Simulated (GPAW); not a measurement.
# The (100) face of rock-salt HfN (16-atom slab): surface electronic structure, part 3 of 3

How far below the vacuum do the levels of the (100) face of rock-salt HfN (16-atom slab) lie, and where along the normal do they sit? Spin–orbit coupling is left out of the bands unless a step names it.

GPAW 26.7.0; DFT, PBEsol, PAW datasets of GPAW, plane waves, scalar-relativistic.

So far, work function, upper face (eV): step 2 (relaxing the atoms) 2.39.

## (3) Bands by layer (continued)

Peaks of A(k,E) at the labelled points: for each region the eleven nearest the zero at most, each over 6 % of that point's highest, and the highest may be left out; weight and spread sum the levels within three half widths or 0.3 eV, so near peaks share levels. Peaks of the spectral function, the first 40 of 159 rows:

| point | weight on | E (eV) | A (1/eV) | weight near the peak | rms spread of levels (eV) |
| --- | --- | --- | --- | --- | --- |
| (½,0) | total | -4.6 | 13.6 | 2 | 0 |
| (½,0) | total | -4.28 | 18.11 | 4 | 0.035 |
| (½,0) | total | -4.24 | 17.92 | 4 | 0.035 |
| (½,0) | total | -3.86 | 13.36 | 2 | 0 |
| (½,0) | total | -3.4 | 13.42 | 4 | 0.107 |
| (½,0) | total | -3.2 | 13.58 | 4 | 0.107 |
| (½,0) | total | -2.42 | 12.83 | 2 | 0 |
| (½,0) | total | -1.08 | 12.77 | 2 | 0 |
| (½,0) | total | 0.36 | 12.31 | 2 | 0 |
| (½,0) | total | 1.74 | 12.7 | 2 | 0 |
| (½,0) | total | 3.24 | 18.58 | 4 | 0.031 |
| (½,0) | top | -5.16 | 2.855 | 0.85 | 0.062 |
| (½,0) | top | -4.6 | 3.501 | 0.518 | 0 |
| (½,0) | top | -4.22 | 5.785 | 1.088 | 0.032 |
| (½,0) | top | -3.86 | 5.02 | 0.762 | 0 |
| (½,0) | top | -3.4 | 4.209 | 1.443 | 0.105 |
| (½,0) | top | -3.2 | 5.51 | 1.443 | 0.105 |
| (½,0) | top | -2.42 | 3.125 | 0.485 | 0 |
| (½,0) | top | -1.08 | 3.046 | 0.477 | 0 |
| (½,0) | top | 0.36 | 2.988 | 0.485 | 0 |
| (½,0) | top | 1.74 | 3.112 | 0.489 | 0 |
| (½,0) | top | 3.28 | 7.121 | 1.427 | 0.03 |
| (½,0) | middle | -5.16 | 7.516 | 1.573 | 0.06 |
| (½,0) | middle | -4.6 | 4.502 | 0.648 | 0 |
| (½,0) | middle | -4.28 | 8.632 | 1.581 | 0.03 |
| (½,0) | middle | -3.86 | 2.521 | 0.36 | 0 |
| (½,0) | middle | -3.4 | 3.33 | 0.713 | 0.096 |
| (½,0) | middle | -3.2 | 1.549 | 0.713 | 0.096 |
| (½,0) | middle | -2.42 | 5.365 | 0.841 | 0 |
| (½,0) | middle | -1.08 | 5.448 | 0.855 | 0 |
| (½,0) | middle | 0.36 | 4.589 | 0.745 | 0 |
| (½,0) | middle | 1.74 | 4.575 | 0.721 | 0 |
| (½,0) | middle | 3.22 | 5.223 | 0.912 | 0.022 |
| Γ | total | -3.72 | 23.5 | 13 | 0.133 |
| Γ | total | -3.58 | 26.16 | 9 | 0.094 |
| Γ | total | -3.18 | 16.9 | 3 | 0.025 |
| Γ | total | -2.6 | 27.9 | 5 | 0.023 |
| Γ | total | -2.04 | 6.619 | 1 | 0 |
| Γ | total | -1.34 | 6.608 | 1 | 0 |
| Γ | total | -0.76 | 6.799 | 2 | 0.144 |

The planar mean, electrostatic potential oscillates, so the rows of the table below give means over windows of 2.21 Å about each position, cut where the curve ends. Its maxima inside the range that stand out by 2 % of the span (Å: eV): 7.7: -3.94, 9.9: -3.41, 12.1: -3.26, 14.4: -3.29, 16.7: -3.26, 18.9: -3.41, 21.1: -3.94. Its minima: 6.5: -28.8, 8.7: -30.6, 11.0: -30.5, 13.2: -30.5, 15.5: -30.5, 17.8: -30.5, 20.1: -30.6, 22.3: -28.8.

From the Fermi level. Planar mean, electrostatic potential against z; means over each step:

| z (Å) | planar mean, electrostatic potential (eV) |
| --- | --- |
| 1.10 | 2.37 |
| 3.31 | 2.33 |
| 5.53 | -7.03 |
| 7.73 | -14.1 |
| 9.95 | -13.6 |
| 12.16 | -13.4 |
| 14.37 | -13.5 |
| 16.57 | -13.4 |
| 18.79 | -13.6 |
| 21.00 | -14.2 |
| 23.21 | -7.81 |
| 25.41 | 2.32 |
| 27.62 | 2.37 |

The DOS has structure finer than the step of the table below, so its rows give means over 0.5 eV, whole bins alone (the curve runs from -18.7 to 0.8 eV). Peaks (eV: height): -15.70: 12.0, -7.00: 8.52, -5.60: 25.0, -4.60: 14.7.

The DOS by E, zero at the Fermi level; means over each step:

| E (eV) | DOS (states/eV/cell) |
| --- | --- |
| -18.0 | 1.0e-4 |
| -17.5 | 0.211 |
| -17.0 | 1.02 |
| -16.5 | 3.62 |
| -16.0 | 9.60 |
| -15.5 | 9.28 |
| -15.0 | 5.26 |
| -14.5 | 2.78 |
| -14.0 | 0.221 |
| -13.5 | 0 |
| -13.0 | 0 |
| -12.5 | 0 |
| -12.0 | 0 |
| -11.5 | 0 |
| -11.0 | 0 |
| -10.5 | 0 |
| -10.0 | 0 |
| -9.5 | 0 |
| -9.0 | 0.135 |
| -8.5 | 1.48 |
| -8.0 | 3.46 |
| -7.5 | 5.95 |
| -7.0 | 6.98 |
| -6.5 | 6.18 |
| -6.0 | 13.5 |
| -5.5 | 21.8 |
| -5.0 | 12.8 |
| -4.5 | 12.8 |
| -4.0 | 7.94 |
| -3.5 | 2.68 |
| -3.0 | 1.10 |
| -2.5 | 1.33 |
| -2.0 | 1.67 |
| -1.5 | 2.55 |
| -1.0 | 3.09 |
| -0.5 | 4.41 |
| 0.0 | 4.45 |
| 0.5 | 6.34 |

Electrostatic potential energy averaged over the atom's compensation charge by atom:

| atom | electrostatic potential energy averaged over the atom's compensation charge (eV) |
| --- | --- |
| Hf1 | -86 |
| N2 | -177 |
| Hf3 | -86 |
| N4 | -178 |
| Hf5 | -86 |
| N6 | -177 |
| Hf7 | -86 |
| N8 | -177 |
| Hf9 | -86 |
| N10 | -177 |
| Hf11 | -86 |
| N12 | -177 |
| Hf13 | -86 |
| N14 | -178 |
| Hf15 | -86 |
| N16 | -177 |

States with weight above 0.08 nearest the zero at (½,0) of the zone, within the window kept, -8.0 to 3.7 eV (levels that the program groups as degenerate share a row):

| E (eV) | weight, total | weight, top | weight, middle |
| --- | --- | --- | --- |
| -4.22 | 2.00 | 0.77 | 0.37 |
| -3.85 | 2.00 | 0.76 | 0.36 |
| -3.41 | 2.00 | 0.62 | 0.51 |
| -3.20 | 2.00 | 0.83 | 0.20 |
| -2.42 | 2.00 | 0.48 | 0.84 |
| -1.08 | 2.00 | 0.48 | 0.85 |
| 0.35 | 2.00 | 0.48 | 0.74 |
| 1.74 | 2.00 | 0.49 | 0.72 |
| 3.23 | 2.00 | 0.54 | 0.78 |
| 3.29 | 2.00 | 0.89 | 0.14 |

States with weight above 0.08 nearest the zero at Γ of the zone, within the window kept, -8.0 to 3.7 eV (levels that the program groups as degenerate share a row):

| E (eV) | weight, total | weight, top | weight, middle |
| --- | --- | --- | --- |
| -2.61 | 2.00 | 0.98 | 0.03 |
| -2.60 | 2.00 | 0.95 | 0.07 |
| -2.03 | 1.00 | 0.20 | 0.38 |
| -1.34 | 1.00 | 0.28 | 0.41 |
| -0.76 | 1.00 | 0.37 | 0.18 |
| -0.47 | 1.00 | 0.20 | 0.47 |
| -0.21 | 2.00 | 0.34 | 0.99 |
| 0.40 | 2.00 | 0.63 | 0.45 |
| 0.40 | 1.00 | 0.43 | 0.06 |
| 0.59 | 1.00 | 0.46 | 0.03 |

States with weight above 0.08 nearest the zero at (0,½) of the zone, within the window kept, -8.0 to 3.7 eV (levels that the program groups as degenerate share a row):

| E (eV) | weight, total | weight, top | weight, middle |
| --- | --- | --- | --- |
| -5.50 | 2.00 | 0.29 | 1.21 |
| -5.20 | 2.00 | 0.99 | 0.01 |
| -4.77 | 2.00 | 0.93 | 0.07 |
| 1.05 | 2.00 | 0.89 | 0.15 |
| 1.84 | 2.00 | 0.27 | 0.99 |
| 2.24 | 2.00 | 0.39 | 1.02 |
| 2.28 | 2.00 | 0.29 | 1.04 |
| 2.67 | 2.00 | 0.64 | 0.53 |
| 2.79 | 2.00 | 0.80 | 0.32 |
| 3.20 | 2.00 | 0.70 | 0.51 |

States with weight above 0.08 nearest the zero at (½,½) of the zone, within the window kept, -8.0 to 3.7 eV (levels that the program groups as degenerate share a row):

| E (eV) | weight, total | weight, top | weight, middle |
| --- | --- | --- | --- |
| -5.50 | 2.00 | 0.29 | 1.21 |
| -5.20 | 2.00 | 0.99 | 0.01 |
| -4.77 | 2.00 | 0.93 | 0.07 |
| 1.05 | 2.00 | 0.89 | 0.15 |
| 1.84 | 2.00 | 0.27 | 0.99 |
| 2.24 | 2.00 | 0.39 | 1.02 |
| 2.28 | 2.00 | 0.29 | 1.04 |
| 2.67 | 2.00 | 0.64 | 0.53 |
| 2.79 | 2.00 | 0.80 | 0.32 |
| 3.20 | 2.00 | 0.70 | 0.51 |

The largest force component on a free atom is 0.087 eV/Å, so the geometry isn't quite at rest for these settings.

## (4) Outcome

```yaml
work_function: 2.37 eV
states_held_at_the_top: 0.59 eV at Γ (46 % on each face); -2.60 eV at Γ (48 % on each face); -2.61 eV at Γ (49 % on each face)
```

What this shows: The Fermi level of the (100) face of rock-salt HfN (16-atom slab) lies 2.37 eV below the vacuum. 3 levels of weight over 0.3 between −3.0 and 3.0 eV at the labelled points keep to the outer layers (over 36 % in the top region, under 6 % in the middle), as surface states do; of these the nearest to the zero is at 0.59 eV (Γ), an empty state that only inverse or two-photon photoemission would see. Spin–orbit coupling is left out, which matters for the heavy atoms here.

Measured cost of the runs behind these results (GPAW, PBEsol, HfN, 16 atoms, cutoff 500 eV), all on 4 MPI ranks of Arm Neoverse V1, shared host:

| run | k-mesh | wall time |
| --- | --- | --- |
| relaxation | 10×10×1 | 43 min |
| SCF and bands | 12×12×1 | 19 min |

[Logs are printed without paths, hosts, clocks, repeated set-up lines and the standing remarks that a program may print on its own settings, such as how far it seeks lower states.]

[Hosts, paths, dates, database ids (printed as entryN), source tags and the programs' standing remarks are cut or masked in the printed files.]

[Maps of the electrostatic potential energy from the unnamed code leave out the sawtooth potential of an applied field or a dipole correction, so their vacuum need not be flat; work functions include it.]
